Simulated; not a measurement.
# Monolayer Bi2Se3: surface electronic structure

Aim: the bands that angle-resolved photoemission would see on monolayer Bi2Se3, and the vacuum level. Spin–orbit coupling is left out of the bands unless a step names it.

Program: an electronic-structure code. Level of theory: DFT, PBE, plane-wave PAW, default files, scalar-relativistic. Results are calculated unless marked as measured.

## 1. The structure

The structure is trigonal, space group R-3m (No. 166). Conventional cell: a = 4.143 Å, b = 4.143 Å, c = 28.636 Å, α = 90.00°, β = 90.00°, γ = 120.00°. Nearest to Bi lie 6 Se at 2.85 to 3.07 Å. Nearest to Se lie 3 Bi at 2.85 Å. Nearest to Se lie 6 Bi at 3.07 Å. Farther neighbours and most contacts between anions are not listed.

## 2. The crystal that the slab is cut from

The crystal itself, as given and without relaxation, is the reference for what the surface changes.

input.yaml

```yaml
crystal:
  lattice:
    - [2.0715, 1.1959810826, 9.5453333333]
    - [-2.0715, 1.1959810826, 9.5453333333]
    - [0.0, -2.3919621653, 9.5453333333]
  atoms:
    - { symbol: Bi, position: [0.5992, 0.5992, 0.5992] }
    - { symbol: Bi, position: [0.4008, 0.4008, 0.4008] }
    - { symbol: Se, position: [0.7883, 0.7883, 0.7883] }
    - { symbol: Se, position: [0.2117, 0.2117, 0.2117] }
    - { symbol: Se, position: [0.0, 0.0, 0.0] }
kpoints:
  mp_grid: { grid: [8, 8, 8] }
scf:
  occupations: { method: fermi_dirac, width: 0.02 }
  n_extra_bands: 12
hamiltonian:
  xc: pbe
  pseudopotentials: { kind: paw }
output:
  forces: true
  stress: true
  efg: { contact_densities: true }
  dos:
    projected: true
    de: 0.05
    e_range: [-30, 12]
    nscf_kmesh: { grid: [12, 12, 12] }
```

Command:

```
dft run input.yaml --threads 2 --pin off --max-ram 6144MiB --backend cpu --events-out ev --progress --plain --runs-dir out
```

Numbers of over 12 decimals in the logs are rounded to 6 here.

Output:

```text
basis.fft_grid_basis auto: the FFT boxes are laid along the combinations [[1, 0, -1], [0, 1, -1], [0, 0, 1]] of the cell's own vectors, 4.143, 4.143 and 9.840 Å long. The dense box has 30×30×72 points. Along the cell's own vectors, as sized, it would have 72×72×72, 5.76 times as many. Of the 12 symmetry operations that the crystal satisfies within crystal.symmetry.tolerance (time reversal apart; of a slab, those that [...]
scf.n_extra_bands = 12 over 39 filled bands (N_el = 78.0): the run solves 51 bands
Bi: output.efg is read without spin–orbit coupling, which moves field gradients at and beside such atoms by some per cent and up to a factor of two; PAW files take it under magnetization.noncollinear and magnetization.spin_orbit
Engine: dft, aarch64-unknown-linux-gnu
Pseudopotentials: kind: paw
Pseudopotential: Bi, paw, valence charge 15, recommended cutoff 420 eV (normal), Bi.paw
Pseudopotential: Se, paw, valence charge 16, recommended cutoff 420 eV (normal), Se.paw
Functional definition: PBE
  parameter kappa = 0.804
  parameter beta = 0.066725
  exchange = pbe_x(kappa = kappa, mu = beta*pi^2/3)
  correlation = pbe_c(beta = beta)
Crystal: 5 atoms, lattice volume = 141.890 Å³
Basis set: ecut = 420 eV, 2743 PW (Γ), FFT grids on a1−a3, a2−a3, a3, exchange–correlation on 60×60×144 points (8 copies of the dense FFT grid, shifted against one another)
Bands: 51, of which v1, the nominal top of the filled ones, is band 39 counted from 1 (38 counted from 0)
Symmetry: 12 space group operations
Space group: R-3m (ITA 166), of the structure as read, at distance tolerance 5.2e-5 Å
k-points: 65 of 512
Non-local potential: Bi, projectors of the file, l = 0: 2, l = 1: 2, l = 2: 2, l = 3: 2
Non-local potential: Se, projectors of the file, l = 0: 2, l = 1: 2, l = 2: 3, l = 3: 1
PAW form: soft (Blöchl's): semilocal exchange-correlation on the pseudo side does not see the compensation charge
PAW one-centre angular grid: Bi, 590 points (default); XC on 64 Gauss nodes
PAW one-centre angular grid: Se, 590 points (default); XC on 64 Gauss nodes
Initial density: superposition of atomic densities (neutral atoms: chi_scale 0, normalization atom), corrected by the library's trained network
Initial wavefunctions: pseudopotential atomic-orbital guess
Functional: x = pbe(κ = 0.804, μ = 0.219515), c = pbe(β = 0.066725)
SCF iter   1: F=—  HF=-41202.214763 eV  |F-HF|=—  |Δ(HF+E_count)|=         —  Δρ=1.24e-3  dr2=3.24e-3  ethr=1.77e-3  ⟨swp⟩=7.6  Hψ=13882  notcnv=0  defer=70
preconditioner: auto → Resta (q_TF=auto, 2.469 Å⁻¹)  ε∞=3.3  [insulator: Δε(μ)=0.207 eV  Ē_g=10.940 eV  σ=0.020 eV  W_gap=0.99  n_scr=36 (ndim 8)  ℏωp=16.5 eV  f_vac=0.033  D(μ)=0.00/eV (n_scr^D=0)  ε∞_Penn≈3.3]
SCF iter   2: F=—  HF=-41202.213077 eV  |F-HF|=—  |Δ(HF+E_count)|=   1.69e-3  Δρ=5.93e-4  dr2=5.43e-4  ethr=4.15e-6  ⟨swp⟩=2.1  Hψ=6808  notcnv=0  defer=316
SCF iter   3: F=—  HF=-41202.213237 eV  |F-HF|=—  |Δ(HF+E_count)|=   1.59e-4  Δρ=3.01e-4  dr2=1.89e-4  ethr=6.96e-7  ⟨swp⟩=2.0  Hψ=3659  notcnv=0  defer=316
SCF iter   4: F=—  HF=-41202.213335 eV  |F-HF|=—  |Δ(HF+E_count)|=   9.78e-5  Δρ=1.25e-4  dr2=5.74e-5  ethr=2.42e-7  ⟨swp⟩=2.5  Hψ=4588  notcnv=0  defer=316
SCF iter   5: F=—  HF=-41202.213339 eV  |F-HF|=—  |Δ(HF+E_count)|=   4.59e-6  Δρ=4.64e-5  dr2=3.58e-6  ethr=7.36e-8  ⟨swp⟩=2.0  Hψ=3599  notcnv=0  defer=316
SCF iter   6: F=—  HF=-41202.213344 eV  |F-HF|=—  |Δ(HF+E_count)|=   4.51e-6  Δρ=1.29e-5  dr2=3.21e-7  ethr=4.59e-9  ⟨swp⟩=2.0  Hψ=5413  notcnv=0  defer=316
SCF iter   7: F=-41202.213344 eV  HF=-41202.213344 eV  |F-HF|=5.37e-8  |Δ(HF+E_count)|=   3.08e-7  Δρ=5.63e-6  dr2=4.33e-8  ethr=1.28e-10  ⟨swp⟩=12.1  Hψ=16783  notcnv=0
SCF 1 converged in 7 iterations: F = -41202.213344 eV  dr2 = 4.33e-8
  greatest PAW one-centre occupation: 1.000 electrons in one spin orbital (limit 2), on the Se atom at site 3 (counted from 0), in its partial waves of l = 2
NSCF: frozen V_eff on 189 k-points
SCF converged after 7 iterations
Free energy (F): -41202.213344 eV
Harris-Foulkes:  -41202.213344 eV  (|F-HF|=5.37e-8)
Internal energy: -41202.213339 eV  (E = F + TS)
E sigma→0 (E₀):  -41202.213342 eV
Entropy (-TS):   -0.000005 eV (-0.001 meV/atom)
Fermi energy:    9.189255 eV
--- Per-component energies (eV) ---
  E_band       = -1338.989071
  E_kinetic    = 957.938934
  E_local      = -10358.545679  (includes V_loc(G=0)·N_el)
  E_nonlocal   = -663.320791
  E_hartree    = 4612.229282
  E_xc         = -617.079274
  E_vxc        = -584.977091  (∫ρ·V_xc dr)
  E_paw        = -27059.056588  (= ΣΔE_a)
  E_vpaw       = 85.457536  (= ΣTr[D̂ρ^β])
  E_aug_tail   = -0.002644  (compensation charges beyond the density's cutoff)
  E_ewald      = -8074.376580
  E_smearing   = -0.000005  (= −TS)
  E_closure    = -0.000000  (closes the sum)
  Σ components = -41202.213344   (vs F -41202.213344, Δ=0.00e0)
--- Forces (eV/Å), atoms counted from 1 ---
  atom   1  Bi     0.00000000    -0.00000000     0.15833509
  atom   2  Bi     0.00000000     0.00000000    -0.15833509
  atom   3  Se     0.00000000    -0.00000000     0.15921856
  atom   4  Se     0.00000000     0.00000000    -0.15921856
  atom   5  Se     0.00000000     0.00000000    -0.00000000
  max |Σ_I F_I| component: 2.10e-30 eV/Å
--- Stress (GPa, compression-positive) ---
        2.540138       0.000000       0.000000
        0.000000       2.540138      -0.000000
        0.000000      -0.000000       2.566016
  P = ⅓ Tr σ = 2.5488 GPa (25.488 kbar)
--- PAW observables at the nuclei: V_zz in 10²¹ V/m², potentials from the cell's mean, atoms counted from 1 ---
  atom   1  Bi V_zz =    +0.655030   η = 0.0000   by run symmetry: allowed
            electrostatic potential = -17828.230674 V   contact ρ = 17906686.800897 e/Å³
  atom   2  Bi V_zz =    +0.655030   η = 0.0000   by run symmetry: allowed
            electrostatic potential = -17828.230674 V   contact ρ = 17906686.800897 e/Å³
  atom   3  Se V_zz =    -2.055184   η = 0.0000   by run symmetry: allowed
            electrostatic potential = -4712.165307 V   contact ρ = 262893.968529 e/Å³
  atom   4  Se V_zz =    -2.055184   η = 0.0000   by run symmetry: allowed
            electrostatic potential = -4712.165307 V   contact ρ = 262893.968529 e/Å³
  atom   5  Se V_zz =    +7.505983   η = 0.0000   by run symmetry: allowed
            electrostatic potential = -4712.317652 V   contact ρ = 262886.865407 e/Å³
--- Band table (eV; the first three rows and the last of 65) ---
  k-point 0: bands = [... 35 lower, 7.2084, 7.8630, 7.8630, 9.0817, 9.2968, 10.4749, 10.4749, 11.2055, ... 8 higher]
  k-point 1: bands = [... 35 lower, 7.7165, 7.7295, 8.0964, 8.3632, 10.2094, 10.8645, 10.9427, 11.2125, ... 8 higher]
  k-point 2: bands = [... 35 lower, 7.2370, 7.8246, 7.9259, 8.5508, 10.2848, 11.0308, 11.2644, 11.8440, ... 8 higher]
  k-point 64: bands = [... 35 lower, 7.5414, 7.6929, 7.6929, 8.6262, 9.7134, 10.7823, 10.7823, 11.1373, ... 8 higher]
```

Wall time 74 s (2 threads of Arm Neoverse N1, shared host); peak memory 0.85 GiB.

The column dr2 measures how far the density is from self-consistency, as an energy; F and HF (Harris–Foulkes) agree once it is small.

Numbers from this step:

| Quantity | Value |
| --- | --- |
| free energy | -41202.2133 eV |
| Fermi energy | 9.189 eV |
| symmetry operations | 12 |
| pressure | 2.549 GPa |
| gap on the k-mesh | 0.2151 eV |
| zero of energy | valence-band maximum |
| share of occupied states in no projected shell | 0.0037 of the occupied states in the window |

Maxima picked by a test of local sharpness, so broad peaks and shoulders can be missing; peaks within 0.45 eV of a curve's cut are left out. Valence peaks, by row:

| photon energy (eV) | binding energy (eV) | height (% of the maximum within 13 eV) | main shell | its share (%) |
| --- | --- | --- | --- | --- |
| 21.2 | 10.39 | 14.11 | Bi 6s | 56.05 |
| 21.2 | 4.942 | 36.28 | Se 4p | 66.28 |
| 21.2 | 3.393 | 90.27 | Se 4p | 73.88 |
| 21.2 | 2.743 | 94.79 | Se 4p | 76.91 |
| 21.2 | 1.242 | 100 | Se 4p | 94.46 |
| 21.2 | 0.7425 | 93.62 | Se 4p | 93.79 |
| 150 | 23.14 | 726.6 | Bi 5d | 99.91 |
| 150 | 12.49 | 100 | Se 4s | 93.39 |
| 150 | 10.24 | 34.67 | Se 4s | 49.31 |
| 150 | 4.942 | 21.31 | Se 4p | 72.99 |
| 150 | 3.393 | 55.01 | Se 4p | 78.44 |
| 150 | 2.743 | 58.28 | Se 4p | 80.91 |
| 150 | 1.242 | 66.08 | Se 4p | 92.47 |
| 150 | 0.7425 | 62.86 | Se 4p | 90.36 |
| 1487 | 23.14 | 1622 | Bi 5d | 99.96 |
| 1487 | 12.49 | 100 | Se 4s | 88.25 |
| 1487 | 10.29 | 45.38 | Bi 6s | 51.25 |
| 1487 | 4.942 | 27.44 | Se 4p | 66.6 |
| 1487 | 3.393 | 68.78 | Se 4p | 73.69 |
| 1487 | 2.743 | 72.47 | Se 4p | 76.45 |
| 1487 | 1.242 | 79.66 | Se 4p | 90.11 |
| 1487 | 0.7425 | 76.62 | Se 4p | 87.1 |
| 2984 | 23.14 | 1534 | Bi 5d | 99.96 |
| 2984 | 12.49 | 100 | Se 4s | 87.06 |
| 2984 | 10.29 | 48.8 | Bi 6s | 57.87 |
| 2984 | 4.942 | 23.36 | Se 4p | 53.82 |
| 2984 | 3.393 | 56.18 | Se 4p | 62.08 |
| 2984 | 2.743 | 58.21 | Se 4p | 65.49 |
| 2984 | 1.242 | 58.39 | Se 4p | 84.6 |
| 2984 | 0.7425 | 57.47 | Se 4p | 79.9 |
| 9252 | 23.14 | 849.5 | Bi 5d | 99.94 |
| 9252 | 12.49 | 100 | Se 4s | 85.27 |
| 9252 | 10.29 | 60.56 | Bi 6s | 70.39 |
| 9252 | 4.942 | 17.96 | Bi 6p | 59.39 |
| 9252 | 3.393 | 40.13 | Bi 6p | 50.96 |
| 9252 | 2.743 | 40.14 | Bi 6p | 47.1 |
| 9252 | 1.593 | 29.28 | Se 4p | 63.45 |
| 9252 | 1.192 | 32.37 | Se 4p | 64.86 |
| 9252 | 0.7425 | 34.95 | Se 4p | 56.27 |

The spectra weight each projected shell by its atomic cross section (Dirac–Hartree–Slater) and angular factor, for unpolarised light with the analyser at 60° from the beam. Broadening, on top of any smearing of the DOS itself: a Gaussian of 0.1 eV and a Lorentzian of 0.1 eV plus 0.03 times the binding energy (full widths), Fermi edge at 77 K. Curves are cut 10 eV under the photon energy, above any shell that the free atom's threshold puts out of reach, or at the lower edge of the window: 11.2 eV at 21.2 eV, 24.6 eV at 150 eV, 24.6 eV at 1486.7 eV, 24.6 eV at 2984.3 eV and 24.6 eV at 9251.7 eV. Dipole terms alone, which is rough above 3 keV; no background, satellites or final-state effects.

How the area divides among the shells (%):

| shell | 21.2 eV | 150 eV | 1486.7 eV | 2984.3 eV | 9251.7 eV |
| --- | --- | --- | --- | --- | --- |
| Bi 6s | 3.8 | 2.4 | 2.2 | 2.9 | 7.1 |
| Bi 6p | 17.4 | 1.9 | 1.8 | 2.3 | 4.7 |
| Bi 5d | 0.0 | 67.8 | 80.2 | 81.1 | 72.7 |
| Se 4s | 0.0 | 12.7 | 6.4 | 6.7 | 10.6 |
| Se 4p | 78.8 | 15.2 | 9.5 | 7.0 | 4.8 |

Cross sections used, in Mb an electron:

| shell | 21.2 eV | 150 eV | 1486.7 eV | 2984.3 eV | 9251.7 eV |
| --- | --- | --- | --- | --- | --- |
| Bi 6s | 0.44 | 0.011 | 5.5e-4 | 1.8e-4 | 2.3e-5 |
| Bi 6p | 1.4 | 0.0081 | 3.6e-4 | 1.2e-4 | 1.3e-5 |
| Bi 5d | - | 0.062 | 0.0041 | 0.0010 | 4.9e-5 |
| Se 4s | - | 0.040 | 0.0011 | 2.8e-4 | 2.4e-5 |
| Se 4p | 2.0 | 0.021 | 6.9e-4 | 1.3e-4 | 4.9e-6 |

## 3. Relaxation

System of this step: Bi2Se3. The cell holds 5 atoms: 3 Se and 2 Bi. Cell: a = 4.143 Å, b = 4.143 Å, c = 21.966 Å, α = 90.0°, β = 90.0°, γ = 120.0°. It derives from Bi2Se3. How the cell was made: sheets cut from a layered crystal; 1 sheet. Regions: L1, 1 atom (1 Se); L2, 1 atom (1 Bi); L3, 1 atom (1 Se); rest, 2 atoms (1 Bi and 1 Se). Vacuum lies along c.

Levels and vacuum steps follow bond lengths, so the atoms are relaxed first. A dispersion term is on.

input.yaml

```yaml
crystal:
  lattice:
    - [4.143, 0.0, 0.0]
    - [-2.0715, 3.587943248, 0.0]
    - [0.0, 0.0, 21.9661842666]
  atoms:
    - { symbol: Se, position: [0.333333333, 0.666666667, 0.658566098] }
    - { symbol: Bi, position: [0.0, 0.0, 0.587952256] }
    - { symbol: Se, position: [0.666666667, 0.333333333, 0.5] }
    - { symbol: Bi, position: [0.333333333, 0.666666667, 0.412047744] }
    - { symbol: Se, position: [0.0, 0.0, 0.341433902] }
kpoints:
  mp_grid: { grid: [6, 6, 1] }
scf:
  occupations: { method: fermi_dirac, width: 0.02 }
  n_extra_bands: 8
hamiltonian:
  xc: pbe
  pseudopotentials: { kind: paw }
  dispersion: d3bj
output:
  forces: true
  write_potential: true
  volumetric_format: []
relax:
  f_tol: 0.03
  max_steps: 45
```

Output:

```text
[...]
Crystal: 5 atoms, lattice volume = 326.524 Å³
Basis set: ecut = 420 eV, 6289 PW (Γ), exchange–correlation on 60×60×300 points (8 copies of the dense FFT grid, shifted against one another)
Bands: 47, of which v1, the nominal top of the filled ones, is band 39 counted from 1 (38 counted from 0)
Symmetry: 12 space group operations
[...]
k-points: 7 of 36
[...]
SCF iter   1: F=—  HF=-41203.842778 eV  |F-HF|=—  |Δ(HF+E_count)|=         —  Δρ=8.28e-4  dr2=4.74e-3  ethr=1.77e-3  ⟨swp⟩=9.6  Hψ=1506  notcnv=0  defer=1
[...]
SCF iter   6: F=-41203.844029 eV  HF=-41203.844028 eV  |F-HF|=9.52e-7  |Δ(HF+E_count)|=   3.30e-6  Δρ=9.01e-6  dr2=2.88e-7  ethr=4.22e-9  ⟨swp⟩=9.7  Hψ=2714  notcnv=0
SCF 1 converged in 6 iterations: F = -41203.844029 eV  dr2 = 2.88e-7
[...]
relax step   1: F+E_penalty+E_count = -41203.84402916 eV  Δ(F+E_penalty+E_count) = +0.000e0 eV  max|allowed force component| = 1.609e-1 eV/Å  Δτ_max = 0.0000 Å  (6 SCF iters, dr2 threshold 2.25e-5 eV, accepted)
[...]
iter 1 solved again at ethr=2.42e-5 eV; its pass at ethr=3.10e-3 eV (dr2=1.89e-2 eV) is discarded
[...]
SCF iter   6: F=-41203.840461 eV  HF=-41203.840461 eV  |F-HF|=6.50e-8  |Δ(HF+E_count)|=   2.44e-6  Δρ=4.59e-6  dr2=9.70e-8  ethr=2.08e-9  ⟨swp⟩=11.6  Hψ=3002  notcnv=0
SCF 2 converged in 6 iterations: F = -41203.840461 eV  dr2 = 9.70e-8
relax step   2: F+E_penalty+E_count = -41203.84046082 eV  Δ(F+E_penalty+E_count) = +3.568e-3 eV  max|allowed force component| = 2.251e-1 eV/Å  Δτ_max = 0.0440 Å  (6 SCF iters, dr2 threshold 1.62e-6 eV, rejected (line search))
SCF iter   1: F=—  HF=-41203.848178 eV  |F-HF|=—  |Δ(HF+E_count)|=         —  Δρ=5.35e-4  dr2=5.93e-3  ethr=8.15e-5  ⟨swp⟩=3.1  Hψ=611  notcnv=0  defer=11
[...]
SCF iter   6: F=-41203.847334 eV  HF=-41203.847334 eV  |F-HF|=1.83e-8  |Δ(HF+E_count)|=   8.39e-7  Δρ=2.63e-6  dr2=3.25e-8  ethr=1.28e-10  ⟨swp⟩=9.1  Hψ=2643  notcnv=0
SCF 3 converged in 6 iterations: F = -41203.847334 eV  dr2 = 3.25e-8
relax step   3: F+E_penalty+E_count = -41203.84733365 eV  Δ(F+E_penalty+E_count) = -3.304e-3 eV  max|allowed force component| = 3.826e-3 eV/Å  Δτ_max = 0.0178 Å  (6 SCF iters, accepted)
NSCF: frozen V_eff on 7 k-points
the band table was solved once a step of the walk had ended and its energy, with any forces and stress, was formed, with the checks that follow a solve (1777 applications of the Hamiltonian). They found nothing against the state; the energy, forces and stress were not computed again (output.eigenvalues in the input reference)
WARN: The input density's exchange-correlation potential varies sharply where the density is thin. Do not read a vacuum level from v_tot or v_xc, or from such a field of the output density. On a cell that repeats whose density bears no net charge and no dipole along the vacuum's axis use v_es (v_loc + v_h of the components); under efield.dipole_correction with no amplitude use v_es + v_field, which holds any external [...]
SCF converged after 6 iterations
Free energy (F): -41203.847334 eV
[...]
Internal energy: -41203.847334 eV  (E = F + TS)
E sigma→0 (E₀):  -41203.847334 eV
Fermi energy:    0.747619 eV
[...]
--- Forces (eV/Å), atoms counted from 1 ---
  atom   1  Se    -0.00000000    -0.00000000    -0.00382614
  atom   2  Bi    -0.00000000     0.00000000     0.00368127
  atom   3  Se     0.00000000     0.00000000     0.00000000
  atom   4  Bi    -0.00000000    -0.00000000    -0.00368127
  atom   5  Se    -0.00000000     0.00000000     0.00382614
  max |Σ_I F_I| component: 2.31e-17 eV/Å
--- Band table (eV; the first three rows and the last of 7) ---
  k-point 0: bands = [... 35 lower, -0.4101, -0.3375, -0.3375, -0.0639, 1.2154, 2.4760, 2.4760, 2.9771, ... 4 higher]
  k-point 1: bands = [... 35 lower, -0.9452, -0.2841, -0.0273, 0.2439, 1.9526, 2.7694, 2.8341, 3.1552, ... 4 higher]
  k-point 2: bands = [... 35 lower, -1.1702, -0.7442, -0.4039, 0.0567, 2.0222, 3.1330, 3.3120, 3.8112, ... 4 higher]
  k-point 6: bands = [... 35 lower, -1.9330, -0.9750, -0.0649, -0.0649, 2.6672, 3.4296, 3.4296, 4.7171, ... 4 higher]
--- Relaxed structure (3 steps of the walk, 2 accepted, 0 SCFs on fresh bases) ---
  F+E_penalty+E_count = -41203.84733365 eV   max|allowed force component| = 3.826e-3 eV/Å
  atoms:
    - { symbol: Se, position: [0.333333, 0.666667, 0.659378] }
    - { symbol: Bi, position: [-4.270564354205478e-17, -1.7023419709540433e-17, 0.587736] }
    - { symbol: Se, position: [0.666667, 0.333333, 0.5] }
    - { symbol: Bi, position: [0.333333, 0.666667, 0.412264] }
    - { symbol: Se, position: [-4.311022023724582e-17, -1.7023419709540433e-17, 0.340622] }
```

Run time: 16 s. Hardware: 2 threads; peak memory 0.59 GiB.

Relaxation path:

| step | energy less that of the first step (eV) | largest force component (eV/Å) |
| --- | --- | --- |
| 1 | 0.0000 | 0.1609 |
| 2 | 0.0036 | 0.2251 |
| 3 | -0.0033 | 0.0038 |

Relaxation step 2 was tried and not accepted.

The run keeps the 12 symmetry operations that it works with, so distortions that break them were not tested.

The atoms that moved most (Å):

| atom | dx | dy | dz | length |
| --- | --- | --- | --- | --- |
| Se5 | 0.000 | 0.000 | -0.018 | 0.018 |
| Se1 | 0.000 | 0.000 | 0.018 | 0.018 |

Final coordinates:

```cif
data_structure
_symmetry_space_group_name_H-M 'P 1'
_symmetry_Int_Tables_number 1
_cell_length_a 4.1430
_cell_length_b 4.1430
_cell_length_c 21.9662
_cell_angle_alpha 90.000
_cell_angle_beta 90.000
_cell_angle_gamma 120.000
_cell_volume 326.52
loop_
_atom_site_label
_atom_site_type_symbol
_atom_site_fract_x
_atom_site_fract_y
_atom_site_fract_z
_atom_site_occupancy
Se1 Se 0.33333 0.66667 0.65938 1
Bi2 Bi 0.00000 0.00000 0.58774 1
Se3 Se 0.66667 0.33333 0.50000 1
Bi4 Bi 0.33333 0.66667 0.41226 1
Se5 Se 0.00000 0.00000 0.34062 1
```

Numbers from this step:

```yaml
free_energy: -41203.8473 eV
fermi_energy: 0.7476 eV
gap_on_the_k_mesh: 0.9715 eV
ionisation_potential_upper_face: 6.027 eV
upper_vacuum_level_less_the_lowest_empty_level_kohn_sham_affinity: 5.056 eV
ionisation_potential_lower_face: 6.027 eV
```

The relaxation ends 0.7 meV an atom lower, with a largest force component of 0.0038 eV/Å.

(Continued in part 2 of 3.)

[Logs are printed without paths, hosts, clocks, repeated set-up lines and the standing remarks that a program may print on its own settings, such as how far it seeks lower states.]

[Hosts, paths, dates, database ids (printed as entryN), source tags and the programs' standing remarks are cut or masked in the printed files.]

[Maps of the electrostatic potential energy from the program leave out the sawtooth potential of an applied field or a dipole correction, so their vacuum need not be flat; work functions include it.]
